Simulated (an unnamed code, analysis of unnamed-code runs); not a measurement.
# Pd_S in monolayer PdS2: energy, spin and levels, part 2 of 2

Question: what does Pd_S cost in monolayer PdS2, which spin state does it take, and where do its states lie against the vacuum level? Model: a cell of 54 host atoms with 1 S taken out and 1 Pd put in, with vacuum above and below.

unnamed code; plane-wave PAW DFT, PBEsol; supercells relaxed in a periodic cell with vacuum, the primitive cell and the final single points with the Coulomb interaction cut along the normal.

So far. Step 4 (Band edges against the vacuum level): The band edges were searched for over the zone, on the density of this mesh. The valence top lies 5.57 eV and the conduction bottom 4.28 eV below the vacuum level: a gap of 1.29 eV.

**5. Relaxing the neutral defect**

Level of this step: plane-wave PAW DFT, PBEsol, fully periodic cell with vacuum; relaxation of a defect in a monolayer at fixed charge, a uniform background where charged (unnamed code).

Atoms start from random displacements, so no symmetry is imposed. The relaxation runs in a plain periodic cell, 15 Å high against 29 Å with the cut-off, with 14 Å between the perfect sheet and its image; that is cheaper, but a defect with a dipole feels the field of its images there.

q0.relax/input.yaml reads:

```yaml
crystal:
  lattice:
    - [16.50988387, 0.0, 0.0]
    - [0.0, 16.20668522, 0.0]
    - [0.0, 0.0, 15.0]
  atoms:
    - { symbol: Pd, position: [0.296, 0.131, 0.5] }
    - { symbol: Pd, position: [0.12933333, 0.29766667, 0.5] }
    - { symbol: S, position: [0.0001557, 0.33286045, 0.54212229] }
    - { symbol: S, position: [0.16682236, 0.09580621, 0.54212229] }
    - { symbol: S, position: [0.0918443, 0.16619379, 0.45787771] }
    - { symbol: S, position: [0.25851097, 0.26247288, 0.45787771] }
    - { symbol: Pd, position: [0.296, 0.46433333, 0.5] }
    - { symbol: Pd, position: [0.12933333, 0.631, 0.5] }
    - { symbol: S, position: [0.0001557, 0.66619379, 0.54212229] }
    - { symbol: S, position: [0.16682236, 0.42913955, 0.54212229] }
    - { symbol: S, position: [0.0918443, 0.49952712, 0.45787771] }
    - { symbol: S, position: [0.25851097, 0.59580621, 0.45787771] }
    - { symbol: Pd, position: [0.296, 0.79766667, 0.5] }
    - { symbol: Pd, position: [0.12933333, 0.96433333, 0.5] }
    - { symbol: S, position: [0.0001557, 0.99952712, 0.54212229] }
    - { symbol: S, position: [0.16682236, 0.76247288, 0.54212229] }
    - { symbol: S, position: [0.0918443, 0.83286045, 0.45787771] }
    - { symbol: S, position: [0.25851097, 0.92913955, 0.45787771] }
    - { symbol: Pd, position: [0.62933333, 0.131, 0.5] }
    - { symbol: Pd, position: [0.46266667, 0.29766667, 0.5] }
    - { symbol: S, position: [0.33348903, 0.33286045, 0.54212229] }
    - { symbol: S, position: [0.5001557, 0.09580621, 0.54212229] }
    - { symbol: S, position: [0.42517764, 0.16619379, 0.45787771] }
    - { symbol: S, position: [0.5918443, 0.26247288, 0.45787771] }
    - { symbol: Pd, position: [0.62933333, 0.46433333, 0.5] }
    - { symbol: Pd, position: [0.46266667, 0.631, 0.5] }
    - { symbol: S, position: [0.33348903, 0.66619379, 0.54212229] }
    - { symbol: Pd, position: [0.5001557, 0.42913955, 0.54212229] }
    - { symbol: S, position: [0.42517764, 0.49952712, 0.45787771] }
    - { symbol: S, position: [0.5918443, 0.59580621, 0.45787771] }
    - { symbol: Pd, position: [0.62933333, 0.79766667, 0.5] }
    - { symbol: Pd, position: [0.46266667, 0.96433333, 0.5] }
    - { symbol: S, position: [0.33348903, 0.99952712, 0.54212229] }
    - { symbol: S, position: [0.5001557, 0.76247288, 0.54212229] }
    - { symbol: S, position: [0.42517764, 0.83286045, 0.45787771] }
    - { symbol: S, position: [0.5918443, 0.92913955, 0.45787771] }
    - { symbol: Pd, position: [0.96266667, 0.131, 0.5] }
    - { symbol: Pd, position: [0.796, 0.29766667, 0.5] }
    - { symbol: S, position: [0.66682236, 0.33286045, 0.54212229] }
    - { symbol: S, position: [0.83348903, 0.09580621, 0.54212229] }
    - { symbol: S, position: [0.75851097, 0.16619379, 0.45787771] }
    - { symbol: S, position: [0.92517764, 0.26247288, 0.45787771] }
    - { symbol: Pd, position: [0.96266667, 0.46433333, 0.5] }
    - { symbol: Pd, position: [0.796, 0.631, 0.5] }
    - { symbol: S, position: [0.66682236, 0.66619379, 0.54212229] }
    - { symbol: S, position: [0.83348903, 0.42913955, 0.54212229] }
    - { symbol: S, position: [0.75851097, 0.49952712, 0.45787771] }
    - { symbol: S, position: [0.92517764, 0.59580621, 0.45787771] }
    - { symbol: Pd, position: [0.96266667, 0.79766667, 0.5] }
    - { symbol: Pd, position: [0.796, 0.96433333, 0.5] }
    - { symbol: S, position: [0.66682236, 0.99952712, 0.54212229] }
    - { symbol: S, position: [0.83348903, 0.76247288, 0.54212229] }
    - { symbol: S, position: [0.75851097, 0.83286045, 0.45787771] }
    - { symbol: S, position: [0.92517764, 0.92913955, 0.45787771] }
basis:
  ecutwfc: 420
  xc_grid: 2
hamiltonian:
  xc: pbesol
kpoints:
  mp_grid: { grid: [1, 1, 1] }
scf:
  occupations: { method: fixed }
  max_iter: 100
output:
  forces: true
relax:
  f_tol: 0.02
  max_steps: 80
  random_displacement: { amplitude: 0.05, seed: 8288 }
```

Command:

```console
> dft run input.yaml --threads 4 --pin off --max-ram 10362MiB --backend cpu --events-out ev --progress --plain --runs-dir out
```

Numbers of over 12 decimals in the logs are rounded to 6 here.

What it wrote:

```text
[...]
Crystal: 54 atoms, lattice volume = 4013.557 Å³
Basis set: ecut = 420 eV, 78435 PW (Γ), exchange–correlation on 240×240×216 points (8 copies of the dense FFT grid, shifted against one another)
Bands: 332, of which v1, the nominal top of the filled ones, is band 276 counted from 1 (275 counted from 0)
Symmetry: 1 space group operations
k-points: 1
[...]
SCF iter   1: F=—  HF=-162209.500303 eV  |F-HF|=—  |Δ(HF+E_count)|=         —  Δρ=3.62e-3  dr2=4.27e-1  ethr=1.77e-3  ⟨swp⟩=5.0  Hψ=1270  notcnv=0  defer=54
[...]
SCF iter   8: F=-162209.418140 eV  HF=-162209.418133 eV  |F-HF|=7.41e-6  |Δ(HF+E_count)|=   1.65e-5  Δρ=1.35e-5  dr2=9.75e-6  ethr=1.81e-9  ⟨swp⟩=3.0  Hψ=1252  notcnv=0
SCF 1 converged in 8 iterations: F = -162209.418140 eV  dr2 = 9.75e-6
[...]
relax step   1: F+E_penalty+E_count = -162209.41813999 eV  Δ(F+E_penalty+E_count) = +0.000e0 eV  max|allowed force component| = 2.899e0 eV/Å  Δτ_max = 0.0000 Å  (8 SCF iters, dr2 threshold 1.00e-5 eV, accepted)
[...]
relax step   2: F+E_penalty+E_count = -162210.80550369 eV  Δ(F+E_penalty+E_count) = -1.387e0 eV  max|allowed force component| = 5.563e-1 eV/Å  Δτ_max = 0.1989 Å  (7 SCF iters, dr2 threshold 1.00e-4 eV, accepted)
relax step   3: F+E_penalty+E_count = -162211.04714928 eV  Δ(F+E_penalty+E_count) = -2.416e-1 eV  max|allowed force component| = 3.083e-1 eV/Å  Δτ_max = 0.2000 Å  (8 SCF iters, dr2 threshold 1.93e-5 eV, accepted)
relax step   4: F+E_penalty+E_count = -162211.03579438 eV  Δ(F+E_penalty+E_count) = +1.135e-2 eV  max|allowed force component| = 3.491e-1 eV/Å  Δτ_max = 0.2000 Å  (9 SCF iters, dr2 threshold 5.94e-6 eV, rejected (line search))
relax step   5: F+E_penalty+E_count = -162211.07784253 eV  Δ(F+E_penalty+E_count) = -3.069e-2 eV  max|allowed force component| = 6.001e-2 eV/Å  Δτ_max = 0.0629 Å  (11 SCF iters, accepted)
relax step   6: F+E_penalty+E_count = -162211.08045943 eV  Δ(F+E_penalty+E_count) = -2.617e-3 eV  max|allowed force component| = 2.026e-2 eV/Å  Δτ_max = 0.0279 Å  (10 SCF iters, accepted)
relax step   7: F+E_penalty+E_count = -162211.08082457 eV  Δ(F+E_penalty+E_count) = -3.651e-4 eV  max|allowed force component| = 2.653e-2 eV/Å  Δτ_max = 0.0194 Å  (9 SCF iters, accepted)
[...]
relax step   8: F+E_penalty+E_count = -162211.08115585 eV  Δ(F+E_penalty+E_count) = -3.313e-4 eV  max|allowed force component| = 6.669e-3 eV/Å  Δτ_max = 0.0099 Å  (8 SCF iters, accepted)
SCF converged after 8 iterations
Free energy (F): -162211.081156 eV
[...]
Internal energy: -162211.081156 eV  (E = F + TS)
E sigma→0 (E₀):  -162211.081156 eV
Fermi energy:    -1.778767 eV
[...]
--- Forces (eV/Å), atoms counted from 1 ---
  atom   1  Pd    -0.00037976     0.00050281     0.00001642
  atom   2  Pd     0.00020612     0.00116765     0.00087715
  [... 4 atoms left out ...]
  atom   7  Pd    -0.00308333     0.00255473    -0.00095804
  [... 12 atoms left out ...]
  atom  20  Pd     0.00286176     0.00141186    -0.00049900
  atom  21  S      0.00087618     0.00007543     0.00089442
  [... 2 atoms left out ...]
  atom  24  S     -0.00220742    -0.00084987     0.00085005
  atom  25  Pd     0.00338292     0.00529664    -0.00464847
  atom  26  Pd     0.00159851    -0.00174896    -0.00354613
  [... 1 atom left out ...]
  atom  28  Pd    -0.00421618    -0.00088563    -0.00566248
  atom  29  S      0.00569278    -0.00557720     0.00533295
  atom  30  S     -0.00666901    -0.00432303     0.00337920
  [... 8 atoms left out ...]
  atom  39  S     -0.00115419    -0.00202238     0.00025973
  [... 15 atoms left out ...]
  max |Σ_I F_I| component: 1.48e-5 eV/Å
--- Relaxed structure (8 steps of the walk, 7 accepted, 0 SCFs on fresh bases) ---
  F+E_penalty+E_count = -162211.08115585 eV   max|allowed force component| = 6.669e-3 eV/Å
  atoms:
    - { symbol: Pd, position: [0.295073, 0.129772, 0.499276] }
    - { symbol: Pd, position: [0.128326, 0.297165, 0.504432] }
    [... 4 atoms left out ...]
    - { symbol: Pd, position: [0.296837, 0.462700, 0.501309] }
    [... 12 atoms left out ...]
    - { symbol: Pd, position: [0.460763, 0.294930, 0.491450] }
    - { symbol: S, position: [0.335841, 0.331166, 0.540977] }
    [... 2 atoms left out ...]
    - { symbol: S, position: [0.590856, 0.262255, 0.453482] }
    - { symbol: Pd, position: [0.631532, 0.466895, 0.486125] }
    - { symbol: Pd, position: [0.464017, 0.627804, 0.500893] }
    [... 1 atom left out ...]
    - { symbol: Pd, position: [0.497338, 0.434440, 0.561122] }
    - { symbol: S, position: [0.427789, 0.495204, 0.456665] }
    - { symbol: S, position: [0.590894, 0.596952, 0.448504] }
    [... 8 atoms left out ...]
    - { symbol: S, position: [0.660121, 0.337772, 0.537617] }
    [... 15 atoms left out ...]
```

Run time: 3.9 min. Hardware: 4 threads of Arm Neoverse V1, shared host; peak memory 3.8 GiB.

In the next tables energies count from the displaced start, and moves from the positions in the input.

The steps of the relaxation:

```
step  energy less that of the first step (eV)  largest force component (eV/Å)
   1                                   0.0000                          2.8995
   2                                  -1.3874                          0.5563
   3                                  -1.6290                          0.3083
   4                                  -1.6177                          0.3491
   5                                  -1.6597                          0.0600
   6                                  -1.6623                          0.0203
   7                                  -1.6627                          0.0265
   8                                  -1.6630                          0.0067
```

Relaxation step 4 was tried and not accepted.

The atoms that moved most (Å, from the sites as typed, ahead of the random displacement, the mean shift of all atoms taken out):

```
atom      dx      dy      dz  length
Pd28  -0.042   0.094   0.288   0.306
Pd25   0.041   0.050  -0.205   0.215
 S39  -0.106   0.088  -0.064   0.152
 S47   0.042  -0.004  -0.145   0.151
 S45   0.022  -0.013  -0.145   0.147
 S30  -0.011   0.027  -0.137   0.141
 S42  -0.033   0.014   0.133   0.138
Pd44   0.020   0.002  -0.136   0.137
```

Neighbours of the ideal centre at the end:

```
atom  distance (Å)
Pd28         0.301
 S29         2.054
Pd20         2.394
Pd25         2.405
 S39         3.029
 S21         3.143
Pd26         3.332
 S24         3.365
 S30         3.408
```

With the common shift of the atoms taken out, the largest displacement is 0.31 Å, and the sheet with its defect is 0.43 Å thicker than the perfect one.

**6. Energies and states on the vacuum scale**

Single points with the cut-off give energies without the images along the normal, and levels against the vacuum; the images in the plane remain.

The cell differs from the one that the last finished run ended in (c 15.000 → 29.000 Å).

q0.point.pbesol/input.yaml reads:

```yaml
crystal:
  lattice:
    - [16.50988387, 0.0, 0.0]
    - [0.0, 16.20668522, 0.0]
    - [0.0, 0.0, 29.0]
  atoms:
    - { symbol: Pd, position: [0.29507252, 0.12977156, 0.49962532] }
    - { symbol: Pd, position: [0.12832621, 0.29716494, 0.50229238] }
[... 17 atom lines left out ...]
    - { symbol: Pd, position: [0.46076276, 0.2949304, 0.49557769] }
    - { symbol: S, position: [0.33584092, 0.33116553, 0.52119505] }
[... 3 atom lines left out ...]
    - { symbol: Pd, position: [0.63153238, 0.46689534, 0.49282347] }
[... 2 atom lines left out ...]
    - { symbol: Pd, position: [0.49733829, 0.4344398, 0.53161459] }
    - { symbol: S, position: [0.42778935, 0.49520404, 0.47758525] }
[... 9 atom lines left out ...]
    - { symbol: S, position: [0.6601206, 0.3377721, 0.51945707] }
[... 14 atom lines left out ...]
    - { symbol: S, position: [0.92481914, 0.92950124, 0.47893317] }
  periodic: [true, true, false]
basis:
  ecutwfc: 420
  xc_grid: 2
hamiltonian:
  xc: pbesol
kpoints:
  mp_grid: { grid: [1, 1, 1] }
scf:
  occupations: { method: fixed }
  max_iter: 100
output:
  forces: true
  eigenvalues: true
  eigenstates: { localisation: true }
  populations: true
checkpoint:
  write: "../q0.point.pbesol.run"
  compress: false
  write_wavefunctions: false
  write_every: 100000
```

What it wrote:

```text
[...]
Crystal: 54 atoms, lattice volume = 7759.544 Å³
Basis set: ecut = 420 eV, 151717 PW (Γ), exchange–correlation on 240×240×400 points (8 copies of the dense FFT grid, shifted against one another)
Bands: 332, of which v1, the nominal top of the filled ones, is band 276 counted from 1 (275 counted from 0)
Symmetry: 1 space group operations
[...]
k-points: 1
[...]
SCF iter   1: F=—  HF=-162211.125807 eV  |F-HF|=—  |Δ(HF+E_count)|=         —  Δρ=2.57e-3  dr2=4.39e-1  ethr=1.77e-3  ⟨swp⟩=8.0  Hψ=1733  notcnv=0  defer=54
[...]
SCF iter  12: F=-162211.080466 eV  HF=-162211.080466 eV  |F-HF|=7.97e-8  |Δ(HF+E_count)|=   3.22e-7  Δρ=8.31e-7  dr2=5.33e-8  ethr=1.81e-11  ⟨swp⟩=39.0  Hψ=2998  notcnv=0
SCF 1 converged in 12 iterations: F = -162211.080466 eV  dr2 = 5.33e-8
[...]
SCF converged after 12 iterations
Free energy (F): -162211.080466 eV
[...]
Internal energy: -162211.080466 eV  (E = F + TS)
E sigma→0 (E₀):  -162211.080466 eV
Fermi energy:    -5.525995 eV
[...]
--- Forces (eV/Å), atoms counted from 1 ---
  atom   1  Pd    -0.00025630     0.00071052     0.00017293
  atom   2  Pd     0.00029407     0.00091388     0.00104629
  [... 4 atoms left out ...]
  atom   7  Pd    -0.00281439     0.00295032    -0.00078291
  [... 12 atoms left out ...]
  atom  20  Pd     0.00304080     0.00114347    -0.00027673
  atom  21  S      0.00090869     0.00006441     0.00104282
  [... 2 atoms left out ...]
  atom  24  S     -0.00220783    -0.00083437     0.00074162
  atom  25  Pd     0.00347788     0.00557318    -0.00444915
  atom  26  Pd     0.00172886    -0.00238221    -0.00318660
  [... 1 atom left out ...]
  atom  28  Pd    -0.00413783    -0.00082644    -0.00691580
  atom  29  S      0.00550873    -0.00548424     0.00574547
  atom  30  S     -0.00655129    -0.00433756     0.00317008
  [... 8 atoms left out ...]
  atom  39  S     -0.00143068    -0.00221588     0.00028331
  [... 15 atoms left out ...]
  max |Σ_I F_I| component: 3.78e-5 eV/Å
--- Band table (eV) ---
[...]
° read free of the cell's end (the report's vacuum.weakly_bound_levels)
--- Löwdin populations: 54 sites ---
  site symbol       q [e]
     0     Pd     17.1208
     1     Pd     17.1218
  [... 4 atoms left out ...]
     6     Pd     17.1172
  [... 12 atoms left out ...]
    19     Pd     17.1730
    20      S      6.3138
  [... 2 atoms left out ...]
    23      S      6.2858
    24     Pd     17.1812
    25     Pd     17.1189
  [... 1 atom left out ...]
    27     Pd     17.2826
    28      S      6.6463
    29      S      6.2673
  [... 8 atoms left out ...]
    38      S      6.3225
  [... 15 atoms left out ...]
  spilling = 0.012065 (of n_electrons = 552.000000)
```

The job ended after 2.2 min (4 threads; peak memory 7.3 GiB; 8.5 min of CPU time).

With the cut-off the largest force on the relaxed structure is 0.010 eV/Å, so the structure stays at rest.

States next to the filling edge at the first k-point, on the run's own zero (eigenstates.tsv). The participation number counts the atoms that a state is spread over, of 54; bands count from 0.

```
spin  band  energy (eV)  occupation  participation  largest share on  share
both   270       -5.955        2.00           35.5              Pd28   0.06
both   271       -5.737        2.00           35.3               S15   0.06
both   272       -5.657        2.00           33.5               S46   0.06
both   273       -5.589        2.00           25.2               S10   0.09
both   274       -5.537        2.00           30.1              Pd37   0.06
both   275       -5.526        2.00           27.9              Pd13   0.06
both   276       -4.494        0.00           12.8              Pd28   0.21
both   277       -4.470        0.00           13.8              Pd25   0.14
both   278       -4.032        0.00           36.8              Pd32   0.07
both   279       -4.002        0.00           36.3              Pd31   0.06
both   280       -3.983        0.00           22.3              Pd49   0.12
```

Under PBEsol at the zone centre alone, the highest filled state is spread over 28 of 54 atoms, and the lowest empty one, 1.03 eV above it, is spread over 13 of 54 atoms.

Löwdin populations of the atoms near the centre, and their excess over far atoms of the same element, which can also hold differences between inequivalent host sites (the log counts sites from 0):

```
atom  distance from the centre (Å)  electrons  excess
Pd28                          0.30     17.283   0.160
 S29                          2.05      6.646   0.382
Pd20                          2.39     17.173   0.050
Pd25                          2.41     17.181   0.058
 S39                          3.03      6.323   0.058
 S21                          3.14      6.314   0.049
Pd26                          3.33     17.119  -0.004
 S24                          3.37      6.286   0.022
```

Formation energy from total energies, with S (S12 rings, Pnnm; not the stable S8 form) and Pd (fcc) as references:

```
total moment (μB)  formation energy (eV)
                0                   2.25
```

At the limits that the elements set: 1.79 eV (Pd-rich) and 3.16 eV (S-rich); other compounds of these elements are not counted.

Levels in the gap that spread over about a quarter of the atoms at most (wider ones, and those within about 0.1 eV of an edge, are left out):

```
spin  occupation  above the perfect sheet's valence top (eV)  atoms it spreads over
both        0.00                                        1.08                   12.8
both        0.00                                        1.10                   13.8
```

**7. Summary of results**

```yaml
valence_top_of_the_perfect_sheet_below_vacuum: 5.57 eV
gap_of_the_perfect_sheet_pbesol: 1.29 eV
largest_displacement_common_shift_taken_out: 0.31 Å
atoms_nearest_to_the_centre: Pd 0.30, S 2.05, Pd 2.39, Pd 2.41, S 3.03, S 3.14 Å
formation_energy_elements_as_references_pbesol: 2.25 eV
moment_of_the_lowest_state_among_those_obtained: 0 μB
levels_over_0p1_ev_inside_the_gap_on_about_a_quarter_of_the_atoms_or_fewer: 2
```

What this shows: Under PBEsol the neutral defect costs 2.25 eV against the perfect sheet and the elements' reference phases, without spin polarisation, the only state obtained. 2 localised Kohn–Sham levels lie inside the gap, counting those on about a quarter of the atoms or fewer and clear of the band edges; the lowest empty one is 0.21 eV below the conduction bottom. Limits: the images lie 16.2 Å apart in the plane; semilocal functionals make the gap too small and spread bound carriers; Kohn–Sham levels are not transition levels, and excitons, strong in sheets, are left out; a free-standing sheet, no substrate.

[Logs are printed without paths, hosts, clocks, repeated set-up lines and the standing remarks that a program may print on its own settings, such as how far it seeks lower states.]

[Hosts, paths, dates, database ids (printed as entryN), source tags and the programs' standing remarks are cut or masked in the printed files.]

[Maps of the electrostatic potential energy from the unnamed code leave out the sawtooth potential of an applied field or a dipole correction, so their vacuum need not be flat.]
